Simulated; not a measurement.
# Cu2O (Cuprite): converging the G0W0 gap

Wanted: a G0W0 gap for Cu2O (Cuprite) that is converged in bands and cutoff, or an estimate of the limit.

Main program and level: unnamed code; G0W0 on LDA, plane waves, PAW.

The database entry behind the starting cell differs from later determinations by our own check (0.1 to 0.3 % short, probably kX units), so it need not match the best structure at ambient conditions.

In doubt: one-shot GW on d or f shells is unsure, so the values of those runs are not to be relied on.

**1. The starting structure**

It takes space group Pn-3m (No. 224, cubic). The conventional cell has a = 4.260 Å, b = 4.260 Å, c = 4.260 Å, α = 90.00°, β = 90.00°, γ = 90.00°. Nearest to Cu lie 2 O at 1.84 Å. Nearest to O lie 4 Cu at 1.84 Å. Farther neighbours and most contacts between anions are not listed.

As a file:

```cif
data_structure
_symmetry_space_group_name_H-M 'Pn-3m:1'
_symmetry_Int_Tables_number 224
_cell_length_a 4.2600
_cell_length_b 4.2600
_cell_length_c 4.2600
_cell_angle_alpha 90.000
_cell_angle_beta 90.000
_cell_angle_gamma 90.000
_cell_volume 77.31
loop_
_atom_site_label
_atom_site_type_symbol
_atom_site_symmetry_multiplicity
_atom_site_Wyckoff_symbol
_atom_site_fract_x
_atom_site_fract_y
_atom_site_fract_z
_atom_site_occupancy
Cu1 Cu 4 b 0.25000 0.25000 0.25000 1
O1 O 2 a 0.00000 0.00000 0.00000 1
```

The cell and positions come from the Crystallography Open Database and are kept as given unless a step says otherwise. The default PAW set here is soft_2. Its files were made with PBE.

**2. 100 empty bands, screening to 69 eV**

G0W0 replaces the xc potential by the self-energy, built once from these orbitals. Only a window of levels is corrected, while the sums run over the empty bands that the input names.

Contents of input.yaml:

```yaml
crystal:
  lattice:
    - [4.26, 0.0, 0.0]
    - [0.0, 4.26, 0.0]
    - [0.0, 0.0, 4.26]
  atoms:
    - { symbol: Cu, position: [0.25, 0.25, 0.25] }
    - { symbol: Cu, position: [0.25, 0.75, 0.75] }
    - { symbol: Cu, position: [0.75, 0.75, 0.25] }
    - { symbol: Cu, position: [0.75, 0.25, 0.75] }
    - { symbol: O, position: [0.0, 0.0, 0.0] }
    - { symbol: O, position: [0.5, 0.5, 0.5] }
kpoints:
  mp_grid: { grid: [4, 4, 4] }
hamiltonian:
  xc: lda
scf:
  occupations: { method: fixed }
gw:
  n_empty_bands: 100
  ecut_chi: 69
  qp_bands: [v2, c2]
  qp_kpoints: band_edges
  screening: { model: contour_deformation }
```

Command:

```bash
> dft run input.yaml --threads 3 --pin off --max-ram 92160MiB --backend cuda --events-out ev --progress --plain --runs-dir out --devices 1 --max-vram 13GiB  # rebuilt from the run's record
```

Numbers of over 12 decimals in the logs are rounded to 6 here.

What it wrote:

```text
GPUs: using 1 of 1 available (devices: 1).
Engine: dft, x86_64-unknown-linux-gnu
Pseudopotentials: kind: paw
Pseudopotential: Cu, paw, valence charge 19, recommended cutoff 420 eV (normal), Cu.paw
Pseudopotential: O, paw, valence charge 6, recommended cutoff 420 eV (normal), O.paw
Functional definition: SPW92
  exchange = slater_x
  correlation = pw_c
device memory: the entry about to start is reckoned to put 1.6 GiB on a device that reports 56.7 GiB free (of which the cap on the GPU budget leaves the run 13.0 GiB)
GPU FFT provider: cuFFT
GPU libraries: cuBLAS 13.8.2, cuFFT 12.4.0, cuSOLVER 12.3.4
Crystal: 6 atoms, lattice volume = 77.309 Å³
Basis set: ecut = 420 eV, 1503 PW (Γ)
Bands: 53, of which v1, the nominal top of the filled ones, is band 44 counted from 1 (43 counted from 0)
Symmetry: 48 space group operations
Space group: Pn-3m (ITA 224), of the structure as read, at distance tolerance 4.3e-5 Å
k-points: 10 of 64
Non-local potential: Cu, projectors of the file, l = 0: 3, l = 1: 2, l = 2: 3, l = 3: 1
Non-local potential: O, projectors of the file, l = 0: 2, l = 1: 2, l = 2: 1
PAW form: soft (Blöchl's): semilocal exchange-correlation on the pseudo side does not see the compensation charge
PAW frozen core: Cu, regenerated for the run's functional, and the local potential with it (the file was generated under x = pbe(κ = 0.804, μ = 0.219515), c = pbe(β = 0.066725))
PAW frozen core: O, regenerated for the run's functional, and the local potential with it (the file was generated under x = pbe(κ = 0.804, μ = 0.219515), c = pbe(β = 0.066725))
PAW one-centre angular grid: Cu, 590 points (default); XC on 64 Gauss nodes
PAW one-centre angular grid: O, 110 points (default); XC on 64 Gauss nodes
Initial density: superposition of atomic densities (neutral atoms: chi_scale 0, normalization atom), corrected by the library's trained network
Initial wavefunctions: pseudopotential atomic-orbital guess
GPU buffer pool allocated for 27000 grid points (all kernels)
GPU transforms: local potential and band sums: pruned to the plane-wave sphere, on 30×30×30
Functional: x = slater, c = lda
SCF iter   1: F=—  HF=-27330.521978 eV  |F-HF|=—  |Δ(HF+E_count)|=         —  Δρ=2.32e-2  dr2=2.48e-1  ethr=1.77e-3  ⟨swp⟩=4.8  Hψ=1717  notcnv=0  defer=61
preconditioner: auto → Resta (q_TF=auto, 2.788 Å⁻¹)  ε∞=11.2  [insulator: Δε(μ)=0.528 eV  Ē_g=9.880 eV  n_scr=26 (ndim 8)  ℏωp=31.6 eV  f_vac=0.023  ε∞_Penn≈11.2]
SCF iter   2: F=—  HF=-27330.482904 eV  |F-HF|=—  |Δ(HF+E_count)|=   3.91e-2  Δρ=1.11e-2  dr2=5.59e-2  ethr=2.82e-4  ⟨swp⟩=2.0  Hψ=898  notcnv=0  defer=63
SCF iter   3: F=—  HF=-27330.462565 eV  |F-HF|=—  |Δ(HF+E_count)|=   2.03e-2  Δρ=5.08e-3  dr2=9.51e-3  ethr=6.35e-5  ⟨swp⟩=2.1  Hψ=885  notcnv=0  defer=65
SCF iter   4: F=—  HF=-27330.460784 eV  |F-HF|=—  |Δ(HF+E_count)|=   1.78e-3  Δρ=1.80e-3  dr2=1.21e-3  ethr=1.08e-5  ⟨swp⟩=2.2  Hψ=715  notcnv=0  defer=66
SCF iter   5: F=—  HF=-27330.460429 eV  |F-HF|=—  |Δ(HF+E_count)|=   3.54e-4  Δρ=2.92e-4  dr2=4.89e-5  ethr=1.37e-6  ⟨swp⟩=2.3  Hψ=663  notcnv=0  defer=40
SCF iter   6: F=—  HF=-27330.460432 eV  |F-HF|=—  |Δ(HF+E_count)|=   2.49e-6  Δρ=4.85e-5  dr2=1.30e-6  ethr=5.55e-8  ⟨swp⟩=2.0  Hψ=749  notcnv=0  defer=30
SCF iter   7: F=—  HF=-27330.460432 eV  |F-HF|=—  |Δ(HF+E_count)|=   1.35e-7  Δρ=2.55e-5  dr2=2.85e-7  ethr=1.47e-9  ⟨swp⟩=2.0  Hψ=901  notcnv=0  defer=30
SCF iter   8: F=-27330.460432 eV  HF=-27330.460432 eV  |F-HF|=3.14e-9  |Δ(HF+E_count)|=   6.67e-8  Δρ=3.90e-6  dr2=1.09e-8  ethr=1.14e-10  ⟨swp⟩=8.2  Hψ=1678  notcnv=0
SCF 1 converged in 8 iterations: F = -27330.460432 eV  dr2 = 1.09e-8
  greatest PAW one-centre occupation: 1.000 electrons in one spin orbital (limit 2), on the Cu atom at site 3 (counted from 0), in its partial waves of l = 0
device memory: the entry about to start is reckoned to put 2.0 GiB on a device that reports 56.1 GiB free (of which the cap on the GPU budget leaves the run 13.0 GiB)
NSCF: frozen V_eff on 10 k-points
the band table was solved once the SCF had ended and its energy, with any forces and stress, was formed, with the checks that follow a solve (1875 applications of the Hamiltonian). They found nothing against the state; the energy, forces and stress were not computed again (output.eigenvalues in the input reference)
device memory: the entry about to start is reckoned to put 2.9 GiB on a device that reports 56.1 GiB free (of which the cap on the GPU budget leaves the run 13.0 GiB)
NSCF: frozen V_eff on 10 k-points
G₀W₀ screening: q 1/10
[... further progress lines ...]
SCF converged after 8 iterations
Free energy (F): -27330.460432 eV
Harris-Foulkes:  -27330.460432 eV  (|F-HF|=3.14e-9)
Internal energy: -27330.460432 eV  (E = F + TS)
E sigma→0 (E₀):  -27330.460432 eV
Fermi energy:    10.541235 eV
--- Per-component energies (eV) ---
  E_band       = -1853.290194
  E_kinetic    = 1543.508763
  E_local      = -19745.503798  (includes V_loc(G=0)·N_el)
  E_nonlocal   = 1695.373587
  E_hartree    = 8597.342182
  E_xc         = -493.469391
  E_vxc        = -638.327288  (∫ρ·V_xc dr)
  E_paw        = -6679.450967  (= ΣΔE_a)
  E_vpaw       = -1903.035078  (= ΣTr[D̂ρ^β])
  E_aug_tail   = 0.005858  (compensation charges beyond the density's cutoff)
  E_ewald      = -12250.259150
  E_core_change = 1.992483  (= ΣΔE_core)
  E_smearing   = -0.000000  (= −TS)
  E_closure    = -0.000000  (closes the sum)
  Σ components = -27330.460432   (vs F -27330.460432, Δ=0.00e0)
--- Band table (eV; the first three rows and the last of 10) ---
  k-point 0: bands = [... 40 lower, 8.9894, 10.5412, 10.5412, 10.5412, 11.0787, 11.7399, 11.7399, 18.3858, ... 5 higher]
  k-point 1: bands = [... 40 lower, 8.9992, 9.1719, 10.3877, 10.3877, 11.6062, 12.6618, 13.1196, 17.4903, ... 5 higher]
  k-point 2: bands = [... 40 lower, 9.3586, 9.3586, 10.1325, 10.1325, 12.7987, 12.7987, 14.7433, 14.7433, ... 5 higher]
  k-point 9: bands = [... 40 lower, 9.5258, 9.9741, 9.9741, 9.9741, 12.9559, 12.9559, 12.9559, 15.3829, ... 5 higher]
--- G₀W₀: contour deformation, 8 samples at zero and on the imaginary axis and 2 off it, 64 q-points, 100 empty bands' worth ---
  eigenvalues of the whole cell's RPA ε∞ on this k-mesh (on a slab, of 1 + 4πα/V) = 11.4253, 11.4253, 11.4253; static W/v taken at q = 0 is 0.087525
  bands read: the sum over 144 bands ends inside a degenerate multiplet in 3 slots, whose members it reads at an even weight; the widest, k=0: bands 143 to 145 (counted from 1) at 2/3 each
  gw.qp_kpoints: band_edges: 8 of 10 stored k-points solved, in 1 pass; an edge of the gap read off the rows below is read off those points alone
    valence top: of the k-points left out ik 4 came nearest to being solved in a further pass, in band 43 (counted from 1, as in the quasiparticle table): it holds the edge there only if its correction is more favourable than any solved in that band by at least 0.371 eV; those differ by 0.303 eV
    conduction bottom: of the k-points left out ik 4 came nearest to being solved in a further pass, in band 46 (counted from 1, as in the quasiparticle table): it holds the edge there only if its correction is more favourable than any solved in that band by at least 1.317 eV; those differ by 0.390 eV
    ik  band        ε_KS         Σx   Σc(E_QP)       V_xc       Z   E_QP_lin       E_QP  E_QP is
     0    43     10.5412   -41.0392     6.2219   -34.7248  0.6643    10.4485    10.4488  root
     0    44     10.5412   -41.0392     6.2219   -34.7248  0.6643    10.4485    10.4488  root
     0    45     11.0787   -31.0390    -1.5914   -33.4256  0.6837    11.8937    11.8740  root
     0    46     11.7399    -6.9296    -3.4793   -10.8428  0.7693    12.1796    12.1738  root
     1    43     10.3877   -40.7790     6.2214   -34.4873  0.6611    10.3172    10.3174  root
     1    44     10.3877   -40.7790     6.2214   -34.4873  0.6611    10.3172    10.3174  root
     1    45     11.6062   -28.2349    -2.0701   -31.1167  0.6907    12.4422    12.4179  root
     1    46     12.6618   -10.1361    -3.2312   -13.7890  0.7555    13.0893    13.0835  root
     2    43     10.1325   -40.2778     6.0739   -34.1925  0.6556    10.1210    10.1210  root
     2    44     10.1325   -40.2778     6.0739   -34.1925  0.6556    10.1210    10.1210  root
     2    45     12.7987   -23.9170    -2.7598   -27.4888  0.6899    13.6428    13.6106  root
     2    46     12.7987   -23.9170    -2.7598   -27.4888  0.6899    13.6428    13.6106  root
     3    43      9.9631   -40.4160     6.5654   -33.7108  0.6523     9.8224     9.8232  root
     3    44     10.2535   -40.3775     6.1913   -34.1350  0.6586    10.2023    10.2024  root
     3    45     12.0080   -26.1544    -2.3422   -29.2952  0.6948    12.8319    12.8065  root
     3    46     13.0644   -15.2413    -3.0794   -18.9174  0.7292    13.6745    13.6611  root
     5    43      9.8747   -40.4227     6.4814   -33.8755  0.6483     9.8087     9.8089  root
     5    44      9.8747   -40.4227     6.4814   -33.8755  0.6483     9.8087     9.8089  root
     5    45     12.4338   -17.5989    -3.0141   -21.2267  0.7292    13.0612    13.0475  root
     5    46     12.4338   -17.5989    -3.0141   -21.2267  0.7292    13.0612    13.0475  root
     6    43      9.6818   -41.1111     7.1038   -33.7920  0.6414     9.4641     9.4665  root
     6    44     10.0598   -41.5818     6.4023   -35.1629  0.6511    10.0432    10.0432  root
     6    45     12.3983   -24.3982    -2.5641   -27.7583  0.6963    13.2220    13.1943  root
     6    46     13.6752   -15.4865    -3.3044   -19.4677  0.7149    14.3718    14.3521  root
     8    43      9.6605   -43.3914     6.4237   -37.0543  0.6325     9.7468     9.7472  root
     8    44      9.9437   -40.9638     6.8480   -33.9319  0.6500     9.7581     9.7597  root
     8    45     12.2929   -11.6692    -3.4077   -15.6886  0.7495    12.9176    12.9046  root
     8    46     13.8110   -14.1839    -3.5638   -18.4610  0.7131    14.5473    14.5243  root
     9    43      9.9741   -41.5416     6.9969   -34.3285  0.6497     9.7556     9.7578  root
     9    44      9.9741   -41.5416     6.9969   -34.3285  0.6497     9.7556     9.7578  root
     9    45     12.9559    -9.2536    -3.6622   -13.5911  0.7487    13.6490    13.6312  root
     9    46     12.9559    -9.2536    -3.6622   -13.5911  0.7487    13.6490    13.6312  root
```

Run time: 15 s. Hardware: 1 × NVIDIA H100 80GB HBM3 (shared by 6 runs) with 3 threads of AMD EPYC 7R13 (Zen 3), shared host; peak memory 1.1 GiB; 11 s of CPU time.

This step gave:

* bands summed: 144
* RPA ε∞ on this mesh (eigenvalues): 11.43, 11.43, 11.43
* plane waves in the screening matrix: 93
* q-points in the mesh: 64
* G0W0 gap on the mesh: 1.425 eV
* k of the valence top: 0, 0, 0
* k of the conduction bottom: 0, 0, 0
* starting gap on the mesh: 0.5375 eV
* Z at the valence top: 0.6643
* Z at the conduction bottom: 0.6837
* least direct G0W0 gap on the computed points: 1.425 eV

The gap on the mesh goes from 0.54 eV to 1.43 eV, a correction of +0.89 eV. Between the two edge states, bare exchange in place of the xc potential would open the gap by 8.70 eV, and correlation takes back 7.81 eV.

**3. 284 empty bands, screening to 138 eV**

Another rung: the empty bands reach about as high as the screening cutoff, so the two stay in balance.

Changes to input.yaml since step 2:

```diff
@@ -19,4 +19,4 @@
 gw:
-  n_empty_bands: 100
-  ecut_chi: 69
+  n_empty_bands: 284
+  ecut_chi: 138
   qp_bands: [v2, c2]
```

What it wrote:

```text
GPUs: using 1 of 1 available (devices: 1).
[...]
GPU FFT provider: cuFFT
GPU libraries: cuBLAS 13.8.2, cuFFT 12.4.0, cuSOLVER 12.3.4
Crystal: 6 atoms, lattice volume = 77.309 Å³
Basis set: ecut = 420 eV, 1503 PW (Γ)
Bands: 53, of which v1, the nominal top of the filled ones, is band 44 counted from 1 (43 counted from 0)
Symmetry: 48 space group operations
[...]
k-points: 10 of 64
[...]
GPU buffer pool allocated for 27000 grid points (all kernels)
[...]
SCF iter   1: F=—  HF=-27330.521978 eV  |F-HF|=—  |Δ(HF+E_count)|=         —  Δρ=2.32e-2  dr2=2.48e-1  ethr=1.77e-3  ⟨swp⟩=4.8  Hψ=1717  notcnv=0  defer=61
[...]
SCF iter   8: F=-27330.460432 eV  HF=-27330.460432 eV  |F-HF|=3.14e-9  |Δ(HF+E_count)|=   6.67e-8  Δρ=3.90e-6  dr2=1.09e-8  ethr=1.14e-10  ⟨swp⟩=8.2  Hψ=1678  notcnv=0
SCF 1 converged in 8 iterations: F = -27330.460432 eV  dr2 = 1.09e-8
[...]
NSCF: frozen V_eff on 10 k-points
[...]
G₀W₀ screening: q 1/10
[... further progress lines ...]
SCF converged after 8 iterations
Free energy (F): -27330.460432 eV
[...]
Internal energy: -27330.460432 eV  (E = F + TS)
E sigma→0 (E₀):  -27330.460432 eV
Fermi energy:    10.541235 eV
[...]
--- Band table (eV; the first three rows and the last of 10) ---
  k-point 0: bands = [... 40 lower, 8.9894, 10.5412, 10.5412, 10.5412, 11.0787, 11.7399, 11.7399, 18.3858, ... 5 higher]
  k-point 1: bands = [... 40 lower, 8.9992, 9.1719, 10.3877, 10.3877, 11.6062, 12.6618, 13.1196, 17.4903, ... 5 higher]
  k-point 2: bands = [... 40 lower, 9.3586, 9.3586, 10.1325, 10.1325, 12.7987, 12.7987, 14.7433, 14.7433, ... 5 higher]
  k-point 9: bands = [... 40 lower, 9.5258, 9.9741, 9.9741, 9.9741, 12.9559, 12.9559, 12.9559, 15.3829, ... 5 higher]
[...]
0    43     10.5412   -41.0392     6.3056   -34.7248  0.6601    10.5325    10.5325  root
     0    44     10.5412   -41.0392     6.3056   -34.7248  0.6601    10.5325    10.5325  root
     0    45     11.0787   -31.0390    -1.5527   -33.4256  0.6777    11.9340    11.9127  root
     0    46     11.7399    -6.9296    -3.6208   -10.8428  0.7701    12.0346    12.0322  root
     1    43     10.3877   -40.7790     6.2923   -34.4873  0.6569    10.3883    10.3883  root
     1    44     10.3877   -40.7790     6.2923   -34.4873  0.6569    10.3883    10.3883  root
     1    45     11.6062   -28.2349    -2.0757   -31.1167  0.6849    12.4354    12.4123  root
     1    46     12.6618   -10.1361    -3.3249   -13.7890  0.7558    12.9931    12.9898  root
[...]
9    43      9.9741   -41.5416     7.1285   -34.3285  0.6467     9.8891     9.8894  root
     9    44      9.9741   -41.5416     7.1285   -34.3285  0.6467     9.8891     9.8894  root
     9    45     12.9559    -9.2536    -3.8635   -13.5911  0.7475    13.4387    13.4300  root
     9    46     12.9559    -9.2536    -3.8635   -13.5911  0.7475    13.4387    13.4300  root
```

Elapsed: 19 s, on 1 × NVIDIA H100 80GB HBM3 (shared by 6 runs) with 3 threads; peak memory 1.3 GiB; 22 s of CPU time.

This step gave:

* bands summed: 328
* RPA ε∞ on this mesh (eigenvalues): 11.38, 11.38, 11.38
* plane waves in the screening matrix: 257
* q-points in the mesh: 64
* G0W0 gap on the mesh: 1.380 eV
* k of the valence top: 0, 0, 0
* k of the conduction bottom: 0, 0, 0
* starting gap on the mesh: 0.5375 eV
* Z at the valence top: 0.6601
* Z at the conduction bottom: 0.6777
* least direct G0W0 gap on the computed points: 1.380 eV

Against the run with 4×4×4 mesh, 100 empty bands, screening to 69 eV, the gap moves by −0.04 eV.

**4. 612 empty bands, screening to 230 eV**

Changes to input.yaml since step 3:

```diff
@@ -19,4 +19,4 @@
 gw:
-  n_empty_bands: 284
-  ecut_chi: 138
+  n_empty_bands: 612
+  ecut_chi: 230.0
   qp_bands: [v2, c2]
```

What it wrote:

```text
GPUs: using 1 of 1 available (devices: 1).
[...]
GPU FFT provider: cuFFT
GPU libraries: cuBLAS 13.8.2, cuFFT 12.4.0, cuSOLVER 12.3.4
Crystal: 6 atoms, lattice volume = 77.309 Å³
Basis set: ecut = 420 eV, 1503 PW (Γ)
Bands: 53, of which v1, the nominal top of the filled ones, is band 44 counted from 1 (43 counted from 0)
Symmetry: 48 space group operations
[...]
k-points: 10 of 64
[...]
1    46     12.6618   -10.1361    -3.3423   -13.7890  0.7556    12.9753    12.9723  root
[...]
9    43      9.9741   -41.5416     7.0747   -34.3285  0.6440     9.8347     9.8356  root
     9    44      9.9741   -41.5416     7.0747   -34.3285  0.6440     9.8347     9.8356  root
     9    45     12.9559    -9.2536    -3.9465   -13.5911  0.7465    13.3524    13.3470  root
     9    46     12.9559    -9.2536    -3.9465   -13.5911  0.7465    13.3524    13.3470  root
[key lines of the parts left out:]
SCF converged after 8 iterations
Free energy (F): -27330.460432 eV
Fermi energy:    10.541235 eV
```

The job ended after 40 s (1 × NVIDIA H100 80GB HBM3 (shared by 6 runs) with 3 threads; peak memory 2 GiB; 63 s of CPU time).

This step gave:

- bands summed: 656
- RPA ε∞ on this mesh (eigenvalues): 11.33, 11.33, 11.33
- plane waves in the screening matrix: 619
- G0W0 gap on the mesh: 1.383 eV
- k of the valence top: 0, 0, 0
- k of the conduction bottom: 0, 0, 0
- starting gap on the mesh: 0.5375 eV
- least direct G0W0 gap on the computed points: 1.383 eV

Against the run with 4×4×4 mesh, 284 empty bands, screening to 138 eV, the gap moves by +0.002 eV.

(Continued in part 2 of 2.)

[Paths, hosts, dates, memory and timing lines, banners, echoed tables and standing remarks are left out of the program output.]

[Logs are printed without paths, hosts, clocks, repeated set-up lines and the standing remarks that a program may print on its own settings, such as how far it seeks lower states.]

[Runs of the session that timed out or met a known fault of the program may be left out.]

[Cells called generated may have been cut or substituted from an entry of the Crystallography Open Database or the Materials Project.]

[Hosts, paths, dates, database ids (printed as entryN), source tags and the programs' standing remarks are cut or masked in the printed files.]
